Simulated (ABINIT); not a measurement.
# Quasiparticle gap of TlBr (Pm-3m) in ABINIT, part 2 of 3

Aim: the G0W0 gap of TlBr (Pm-3m) on PBE, step by step.

ABINIT 10.8.3; PBE and many-body steps on it, plane waves. Known limits of the many-body steps: not at the basis limit; no spin-orbit coupling; coarse k mesh.

So far. Step 2 (Ground state): The gap is direct, at (0.500, 0.000, 0.000).

## (3) Bands along the symmetry lines

Level of this step: DFT, PBE, plane waves, norm-conserving pseudopotentials (ABINIT).

The cheap functional maps the bands first; the places of the edges decide which points the dearer methods must see.

Contents of run.abi:

```
acell 3*1.0 Angstrom
rprim 
  3.980000000000 0.000000000000 0.000000000000
  0.000000000000 3.980000000000 0.000000000000
  0.000000000000 0.000000000000 3.980000000000
ntypat 2
znucl 81 35
natom 2
typat 1 2
xred 
  0.000000000000 0.000000000000 0.000000000000
  0.500000000000 0.500000000000 0.500000000000
pp_dirpath "pseudos"
pseudos "Tl.upf, Br.upf"
ecut 34
iscf -2
irdden 1
kptopt 0
nkpt 50
kpt 
  0.00000000 0.00000000 0.00000000
  0.00000000 0.06250000 0.00000000
  0.00000000 0.12500000 0.00000000
  0.00000000 0.18750000 0.00000000
  0.00000000 0.25000000 0.00000000
  0.00000000 0.31250000 0.00000000
  0.00000000 0.37500000 0.00000000
  0.00000000 0.43750000 0.00000000
  0.00000000 0.50000000 0.00000000
  0.06250000 0.50000000 0.00000000
  0.12500000 0.50000000 0.00000000
  0.18750000 0.50000000 0.00000000
  0.25000000 0.50000000 0.00000000
  0.31250000 0.50000000 0.00000000
  0.37500000 0.50000000 0.00000000
  0.43750000 0.50000000 0.00000000
  0.50000000 0.50000000 0.00000000
  0.43750000 0.43750000 0.00000000
  0.37500000 0.37500000 0.00000000
  0.31250000 0.31250000 0.00000000
  0.25000000 0.25000000 0.00000000
  0.18750000 0.18750000 0.00000000
  0.12500000 0.12500000 0.00000000
  0.06250000 0.06250000 0.00000000
  0.00000000 0.00000000 0.00000000
  0.06250000 0.06250000 0.06250000
  0.12500000 0.12500000 0.12500000
  0.18750000 0.18750000 0.18750000
  0.25000000 0.25000000 0.25000000
  0.31250000 0.31250000 0.31250000
  0.37500000 0.37500000 0.37500000
  0.43750000 0.43750000 0.43750000
  0.50000000 0.50000000 0.50000000
  0.43750000 0.50000000 0.43750000
  0.37500000 0.50000000 0.37500000
  0.31250000 0.50000000 0.31250000
  0.25000000 0.50000000 0.25000000
  0.18750000 0.50000000 0.18750000
  0.12500000 0.50000000 0.12500000
  0.06250000 0.50000000 0.06250000
  0.00000000 0.50000000 0.00000000
  0.50000000 0.50000000 0.50000000
  0.50000000 0.50000000 0.43750000
  0.50000000 0.50000000 0.37500000
  0.50000000 0.50000000 0.31250000
  0.50000000 0.50000000 0.25000000
  0.50000000 0.50000000 0.18750000
  0.50000000 0.50000000 0.12500000
  0.50000000 0.50000000 0.06250000
  0.50000000 0.50000000 0.00000000
istwfk *1
nband 26
nbdbuf 2
tolwfr 1e-08
nstep 40
prtwf 0
prtvol 0
indata_prefix "in"
outdata_prefix "out"
tmpdata_prefix "tmp"
```

Command:

```sh
OMP_NUM_THREADS=1 mpirun -n 8 abinit run.abi > log
```

Numbers of over 12 decimals in the logs are rounded to 6 here.

What it wrote:

```text
.Version 10.8.3 of ABINIT. v10.8.2 released Aug 2026.

 Symmetries : space group Pm -3 m (#221); Bravais cP (primitive cubic)
[... echo of the input left out ...]
== DATASET  1 ==================================================================
-   mpi_nproc: 8, omp_nthreads: 1 (-1 if OMP is not activated)

--- !DatasetInfo
iteration_state: {dtset: 1, }
dimensions: {natom: 2, nkpt: 50, mband: 26, nsppol: 1, nspinor: 1, nspden: 1, mpw: 4068, }
cutoff_energies: {ecut:  34.0, pawecutdg:  -1.0, }
electrons: {nelect:   3.80000000E+01, charge:   0.00000000E+00, occopt:   1.00000000E+00, tsmear:   1.00000000E-02, }

 Real(R)+Recip(G) space primitive vectors, cartesian coordinates (Bohr,Bohr^-1):
 R(1)=  7.5211100  0.0000000  0.0000000  G(1)=  0.1329591  0.0000000  0.0000000
 R(2)=  0.0000000  7.5211100  0.0000000  G(2)=  0.0000000  0.1329591  0.0000000
 R(3)=  0.0000000  0.0000000  7.5211100  G(3)=  0.0000000  0.0000000  0.1329591
 Unit cell volume ucvol=  4.2544735E+02 bohr^3
 Angles (23,13,12)=  9.00000000E+01  9.00000000E+01  9.00000000E+01 degrees

 getcut: wavevector=  0.0000  0.0000  0.0000  ngfft=  40  40  40
         ecut(hartree)=     34.000   => boxcut(ratio)=   2.02616

--- Pseudopotential description ------------------------------------------------
- Tl Generated using ONCVPSP code by D. R. Hamann
- 81.00000  21.00000  220201                  znucl, zion, pspdat
12 -101130 3 -1 2026                          pspcod,pspxc,lmax,lloc,mmax
     nproj     2     2     2     1
  pspatm : epsatm=   25.91746799
         --- l  ekb(1:nproj) -->
             0   15.652818    1.765788
             1    7.550351    1.235040
             2    3.870454    0.539641
             3    7.670230
 pspatm: atomic psp has been read  and splines computed

- Br Generated using ONCVPSP code by D. R. Hamann
- 35.00000  17.00000  171031                  znucl, zion, pspdat
12 -101130 2 -1 1098                          pspcod,pspxc,lmax,lloc,mmax
     nproj     2     2     2     0
  pspatm : epsatm=   32.00824270
         --- l  ekb(1:nproj) -->
[...]
pspatm: atomic psp has been read  and splines computed

--------------------------------------------------------------------------------

================================================================================
 prteigrs : about to open file out_EIG
 Non-SCF case, kpt    1 (  0.00000  0.00000  0.00000), residuals and eigenvalues=
  5.05E-09  2.85E-09  3.17E-09  7.59E-09  2.13E-09  4.49E-09  7.16E-09  1.18E-09
  4.45E-09  5.03E-09  1.44E-09  5.18E-09  4.48E-09  7.27E-09  4.97E-09  3.92E-09
  2.69E-09  4.78E-09  9.86E-09  4.32E-09  8.67E-09  3.03E-09  7.12E-09  6.64E-09
  1.83E-06  5.19E-07
 -4.4699E+00 -2.4528E+00 -2.4528E+00 -2.4528E+00 -2.0452E+00 -2.0452E+00
 -2.0452E+00 -2.0452E+00 -2.0452E+00 -3.6422E-01 -2.3094E-01 -2.3094E-01
 -2.2448E-01 -2.2448E-01 -2.2448E-01 -3.0160E-02  9.2786E-02  9.2786E-02
[...]
5.5074E-01  6.3585E-01
 Non-SCF case, kpt    2 (  0.00000  0.06250  0.00000), residuals and eigenvalues=
[...]
Non-SCF case, kpt    3 (  0.00000  0.12500  0.00000), residuals and eigenvalues=
[...]
Non-SCF case, kpt   49 (  0.50000  0.50000  0.06250), residuals and eigenvalues=
[...]
Non-SCF case, kpt   50 (  0.50000  0.50000  0.00000), residuals and eigenvalues=
[...]
-2.2607E-01 -2.2462E-01 -2.2258E-01  2.9607E-03  3.3068E-02  3.3068E-02
  1.1421E-01  3.1966E-01  3.1966E-01  4.1216E-01  4.2356E-01  5.2094E-01
[...]
--- !ResultsGS
iteration_state: {dtset: 1, }
comment   : Summary of ground state results
lattice_vectors:
- [  7.5211100,   0.0000000,   0.0000000, ]
- [  0.0000000,   7.5211100,   0.0000000, ]
- [  0.0000000,   0.0000000,   7.5211100, ]
lattice_lengths: [   7.52111,    7.52111,    7.52111, ]
lattice_angles: [ 90.000,  90.000,  90.000, ] # degrees, (23, 13, 12)
lattice_volume:   4.2544735E+02
convergence: {deltae:  0.000E+00, res2:  0.000E+00, residm:  9.991E-09, diffor:  0.000E+00, }
etotal    :  -3.26493467E+02
entropy   :   0.00000000E+00
fermie    :   1.40602578E-01
cartesian_stress_tensor: null
pressure_GPa: null
xred      :
- [  0.0000E+00,   0.0000E+00,   0.0000E+00, Tl]
- [  5.0000E-01,   5.0000E-01,   5.0000E-01, Br]
cartesian_forces: null
force_length_stats: {min: null, max: null, mean: null, }

 Integrated electronic density in atomic spheres:
 ------------------------------------------------
 Atom  Sphere_radius  Integrated_density
[...]
================================================================================

 ----iterations are completed or convergence reached----

 Mean square residual over all n,k,spin=   52.140E-10; max=  99.907E-10
 reduced coordinates (array xred) for    2 atoms
       0.000000000000      0.000000000000      0.000000000000
       0.500000000000      0.500000000000      0.500000000000

 cartesian coordinates (angstrom) at end:
    1      0.000000     0.000000     0.000000
    2      1.990000     1.990000     1.990000
 length scales=  1.889726125908  1.889726125908  1.889726125908 bohr
              =  1.000000000000  1.000000000000  1.000000000000 angstroms
 prteigrs : about to open file out_EIG
 Eigenvalues (hartree) for nkpt=  50  k points:
 kpt#   1, nband= 26, wtk=  1.00000, kpt=  0.0000  0.0000  0.0000 (reduced coord)
[...]
kpt#   2, nband= 26, wtk=  1.00000, kpt=  0.0000  0.0625  0.0000 (reduced coord)
[...]
kpt#   3, nband= 26, wtk=  1.00000, kpt=  0.0000  0.1250  0.0000 (reduced coord)
[...]
kpt#  49, nband= 26, wtk=  1.00000, kpt=  0.5000  0.5000  0.0625 (reduced coord)
[...]
0.53178    0.54035
 kpt#  50, nband= 26, wtk=  1.00000, kpt=  0.5000  0.5000  0.0000 (reduced coord)
[...]
-2.04516   -0.35139   -0.22828   -0.22607   -0.22607   -0.22462   -0.22258    0.00296
   0.03307    0.03307    0.11421    0.31966    0.31966    0.41216    0.42356    0.52094
   0.52729    0.52729

== END DATASET(S) ==============================================================
================================================================================

 -outvars: echo values of variables after computation  --------
            nband          26
             nkpt          50
          spgroup         221
 [... the other variables as echoed above ...]

 Calculation completed.
```

It took 18 s on 8 MPI ranks of Intel Xeon Platinum 8175M at 2.50GHz (Skylake/Cascade Lake), shared host; peak memory 0.61 GiB.

Numbers from this step:

```yaml
gap: 1.863 eV
k_of_the_valence_top: 0, 0.5, 0
k_of_the_conduction_bottom: 0, 0.5, 0
least_direct_gap: 1.863 eV
```

The gap is 1.863 eV, as in the run before at this level.

Electronic bands along the path, in eV, zero at the top of the highest filled band:

```
    point  band 16  band 17  band 18  band 19  band 20  band 21  band 22  band 23
        Γ    -4.65    -1.30    -1.30    -1.30     7.02     7.02     7.23     7.23
  halfway    -5.10    -1.07    -1.07    -0.92     4.08     6.49     6.49     7.40
        X    -5.53    -0.80    -0.80     0.00     1.86     5.77     5.77     8.02
  halfway    -4.99    -2.10    -1.12    -0.76     3.40     5.11     6.39     8.68
        M    -3.75    -2.93    -2.93    -0.72     4.87     4.87     7.39     7.70
  halfway    -4.98    -2.18    -0.92    -0.37     3.63     5.45     6.50     8.65
        Γ    -4.65    -1.30    -1.30    -1.30     7.02     7.02     7.23     7.23
  halfway    -4.73    -1.84    -1.84    -0.57     4.45     4.45     4.91     9.99
        R    -2.75    -1.92    -1.92    -1.92     2.15     2.15     2.15    12.81
  halfway    -4.47    -2.07    -1.43    -1.39     3.49     3.64     5.83     9.76
        X    -5.53    -0.80    -0.80     0.00     1.86     5.77     5.77     8.02
jump to R    -2.75    -1.92    -1.92    -1.92     2.15     2.15     2.15    12.81
  halfway    -3.34    -2.49    -2.49    -1.38     3.42     3.42     4.13     9.71
        M    -3.75    -2.93    -2.93    -0.72     4.87     4.87     7.39     7.70
```

The electronic bands as a text plot (rows in eV, shown from -8.0 to 7.2 only):

```
    6.9 |+++         +  +++   +++++                             +
    6.3 |+  +++    ++      +++ +++ +++               ++++      +
    5.6 | +    ++++         ++++                    +   ++
    5.0 |  +       +++++++++         ++++++           ++      + +
    4.4 |   +        +  ++    +         ++        ++ +       + +
    3.7 |                 ++++            +++    +  +         +
    3.1 |    +     ++                      ++    +++ +++    ++
    2.5 |     +   +                          +  ++      + ++
    1.8 |      +++                            ++         +
    1.2 |
    0.6 |
   -0.1 |      ****         **        **                **
   -0.7 |   ********************     *  **           *****     **
   -1.3 |****     * *     *   ********    *       ******    ***
   -2.0 |          ***      ***       ****************    **
   -2.6 |            ** ****                  ***         * *****
   -3.2 |              *                     *   *         ****
   -3.9 |             ****                 **     **           **
   -4.5 |**          *    *     *****   ***         *
   -5.1 |  ****   ***      *****     ***             ***
   -5.8 |      ***                                      **
   -6.4 |
   -7.0 |
   -7.7 |
         Γ      X      M          Γ            R        X|R     M
```

## (4) Empty states on the mesh, 4×4×4 mesh, 234 bands

The sums over transitions need many empty states on a uniform mesh; this step solves for them.

Contents of run.abi:

```
acell 3*1.0 Angstrom
rprim 
  3.980000000000 0.000000000000 0.000000000000
  0.000000000000 3.980000000000 0.000000000000
  0.000000000000 0.000000000000 3.980000000000
ntypat 2
znucl 81 35
natom 2
typat 1 2
xred 
  0.000000000000 0.000000000000 0.000000000000
  0.500000000000 0.500000000000 0.500000000000
pp_dirpath "pseudos"
pseudos "Tl.upf, Br.upf"
ecut 34
ngkpt 4 4 4
nshiftk 1
shiftk 0 0 0
kptopt 1
chksymbreak 0
irdden 1
istwfk *1
nband 234
prtvol 0
optdriver 6
gwr_task "HDIAGO"
paral_kgb 0
occopt 1
indata_prefix "in"
outdata_prefix "out"
tmpdata_prefix "tmp"
```

What it wrote:

```text
[banner, memory and clock lines left out]
.Version 10.8.3 of ABINIT. v10.8.2 released Aug 2026.

 Symmetries : space group Pm -3 m (#221); Bravais cP (primitive cubic)
[... echo of the input left out ...]
== DATASET  1 ==================================================================
-   mpi_nproc: 8, omp_nthreads: 1 (-1 if OMP is not activated)

--- !DatasetInfo
iteration_state: {dtset: 1, }
dimensions: {natom: 2, nkpt: 10, mband: 234, nsppol: 1, nspinor: 1, nspden: 1, mpw: 4068, }
cutoff_energies: {ecut:  34.0, pawecutdg:  -1.0, }
electrons: {nelect:   3.80000000E+01, charge:   0.00000000E+00, occopt:   1.00000000E+00, tsmear:   1.00000000E-02, }

.Using double precision arithmetic; gwpc =  8

- Reading GS density from: in_DEN

--- Pseudopotential description ------------------------------------------------
- Tl Generated using ONCVPSP code by D. R. Hamann
- 81.00000  21.00000  220201                  znucl, zion, pspdat
12 -101130 3 -1 2026                          pspcod,pspxc,lmax,lloc,mmax
     nproj     2     2     2     1
  pspatm : epsatm=   25.91746799
         --- l  ekb(1:nproj) -->
             0   15.652818    1.765788
             1    7.550351    1.235040
             2    3.870454    0.539641
             3    7.670230
 pspatm: atomic psp has been read  and splines computed

- Br Generated using ONCVPSP code by D. R. Hamann
- 35.00000  17.00000  171031                  znucl, zion, pspdat
12 -101130 2 -1 1098                          pspcod,pspxc,lmax,lloc,mmax
     nproj     2     2     2     0
  pspatm : epsatm=   32.00824270
         --- l  ekb(1:nproj) -->
             0    8.479780    0.885943
             1    5.489786    0.992404
             2   -9.090900   -4.055053
 pspatm: atomic psp has been read  and splines computed

   2.20117701E+03                                ecore*ucvol(ha*bohr**3)

 Total charge density [el/Bohr^3]
)     Maximum=    2.4070E+00  at reduced coord.    0.5250    0.5500    0.5750
)     Minimum=    7.9497E-04  at reduced coord.    0.5000    0.5000    0.5000
   Integrated=    3.8000E+01

 === KS gaps after direct diagonalization ===
 Direct band gap semiconductor
 Fundamental gap:     1.862 (eV)
   VBM:     3.826 (eV) at k: [ 5.0000E-01,  0.0000E+00,  0.0000E+00]
   CBM:     5.688 (eV) at k: [ 5.0000E-01,  0.0000E+00,  0.0000E+00]
 Direct gap:         1.862 (eV) at k: [ 5.0000E-01,  0.0000E+00,  0.0000E+00]

== END DATASET(S) ==============================================================

 -outvars: echo values of variables after computation  --------
           etotal      0.0000000000E+00
            nband         234
             nkpt          10
          spgroup         221
 [... the other variables as echoed above ...]

 Calculation completed.
```

It took 1.7 min on 8 MPI ranks; peak memory 7.5 GiB.

Numbers from this step:

```
gap                                                           : 1.862 eV
k of the valence top                                          : 0.5, 0, 0
k of the conduction bottom                                    : 0.5, 0, 0
least direct gap                                              : 1.862 eV
k points computed                                             : 10
lowest point of the top converged band, above the valence top : 118.9019 eV
```

On this mesh the gap is 1.862 eV.

## (5) Screening, 4×4×4 mesh, 226 bands, screening to 190.5 eV

The RPA dielectric matrix is built and inverted for each q.

This step: RPA screening on PBE, plane waves, norm-conserving pseudopotentials.

run.abi: that of step 4 with these lines changed.

```diff
@@ -20,10 +20,11 @@
 chksymbreak 0
-irdden 1
 istwfk *1
-nband 234
-prtvol 0
-optdriver 6
-gwr_task "HDIAGO"
-paral_kgb 0
 occopt 1
+irdwfk 1
+optdriver 3
+nband 226
+ecuteps 7
+inclvkb 2
+awtr 1
+symchi 1
 indata_prefix "in"
```

What it wrote:

```text
.Version 10.8.3 of ABINIT. v10.8.2 released Aug 2026.

 Symmetries : space group Pm -3 m (#221); Bravais cP (primitive cubic)
[... echo of the input left out ...]
== DATASET  1 ==================================================================
-   mpi_nproc: 8, omp_nthreads: 1 (-1 if OMP is not activated)

--- !DatasetInfo
iteration_state: {dtset: 1, }
dimensions: {natom: 2, nkpt: 10, mband: 226, nsppol: 1, nspinor: 1, nspden: 1, mpw: 4068, }
cutoff_energies: {ecut:  34.0, pawecutdg:  -1.0, }
electrons: {nelect:   3.80000000E+01, charge:   0.00000000E+00, occopt:   1.00000000E+00, tsmear:   1.00000000E-02, }

 SCREENING: Calculation of the susceptibility and dielectric matrices

 Based on a program developped by R.W. Godby, V. Olevano, G. Onida, and L. Reining.
 Incorporated in ABINIT by V. Olevano, G.-M. Rignanese, and M. Torrent.
.Using double precision arithmetic ; gwpc =  8

[... cell and pseudopotentials left out ...]
--------------------------------------------------------------------------------

 ==== K-mesh for the wavefunctions ====
 Number of points in the irreducible wedge :    10
[... list of points left out ...]
 Together with 48 symmetry operations and time-reversal symmetry
 yields    64 points in the full Brillouin Zone.

 ==== Q-mesh for the screening function ====
 Number of points in the irreducible wedge :    10
[... list of points left out ...]
 Together with 48 symmetry operations and time-reversal symmetry
 yields    64 points in the full Brillouin Zone.

 setmesh: FFT mesh size selected  =    30x   30x   30
          total number of points  =        27000

 vcoul_init : cutoff-mode = AUXILIARY_FUNCTION
 q-points for optical limit:   1
     1)      0.000010    0.000020    0.000030

- screening: taking advantage of time-reversal symmetry
- Maximum band index for partially occupied states nbvw = 19
- Remaining bands to be divided among processors   nbcw = 207
- Number of bands treated by each node ~25

 Number of electrons calculated from density =   38.0000; Expected =   38.0000
 average of density, n =  0.089318
 r_s =    1.3878
 omega_plasma =   28.8287 [eV]

 calculating chi0 at frequencies [eV] :
  1    0.000000E+00    0.000000E+00
  2    0.000000E+00    2.882866E+01

--------------------------------------------------------------------------------
  q-point number  1        q = ( 0.000000, 0.000000, 0.000000) [r.l.u.]
--------------------------------------------------------------------------------
[... chi0 elements left out ...]
 For q-point:  0.000010 0.000020 0.000030
  dielectric constant =   6.5245
  dielectric constant without local fields =   7.5495

  Average fulfillment of the sum rule on Im[epsilon] for q-point    1 :     84.70  [%]
[... wings left out ...]
  q-point number  2        q = ( 0.250000, 0.000000, 0.000000) [r.l.u.]
--------------------------------------------------------------------------------
[... chi0 elements left out ...]
  Average fulfillment of the sum rule on Im[epsilon] for q-point    2 :     96.17  [%]

 [... 8 further q-points ...]
```

Wall time 2.3 min (8 MPI ranks); peak memory 2.6 GiB; 18 min of CPU time.

This step gave:

- ε∞ with local fields, on this mesh, along the program's q direction: 6.524
- the same without local fields: 7.550
- plasma frequency: 28.83 eV
- plane waves in the screening matrix: 389

Local fields lower ε∞ by 14 %. On a Γ-centred mesh this coarse the value itself is usually too large, while a short band sum pulls it down.

(Part 2 of 3 ends here.)

[Paths, hosts, dates, memory and timing lines, banners, echoed tables and standing remarks are left out of the program output.]

[Logs are printed without paths, hosts, clocks, repeated set-up lines and the standing remarks that a program may print on its own settings, such as how far it seeks lower states.]

[Runs of the session that timed out or met a known fault of the program may be left out.]

[Hosts, paths, dates, database ids (printed as entryN), source tags and the programs' standing remarks are cut or masked in the printed files.]

[G0W0 gaps are taken among the corrected bands and points alone; a level outside them can change the order at an edge.]

[Where the unnamed code stands beside ABINIT at settings called matched, ABINIT's density can come from a denser mesh and the files from another edition; pairs whose starting gaps differed by over 0.03 eV were left out, so agreement reads better than it is.]
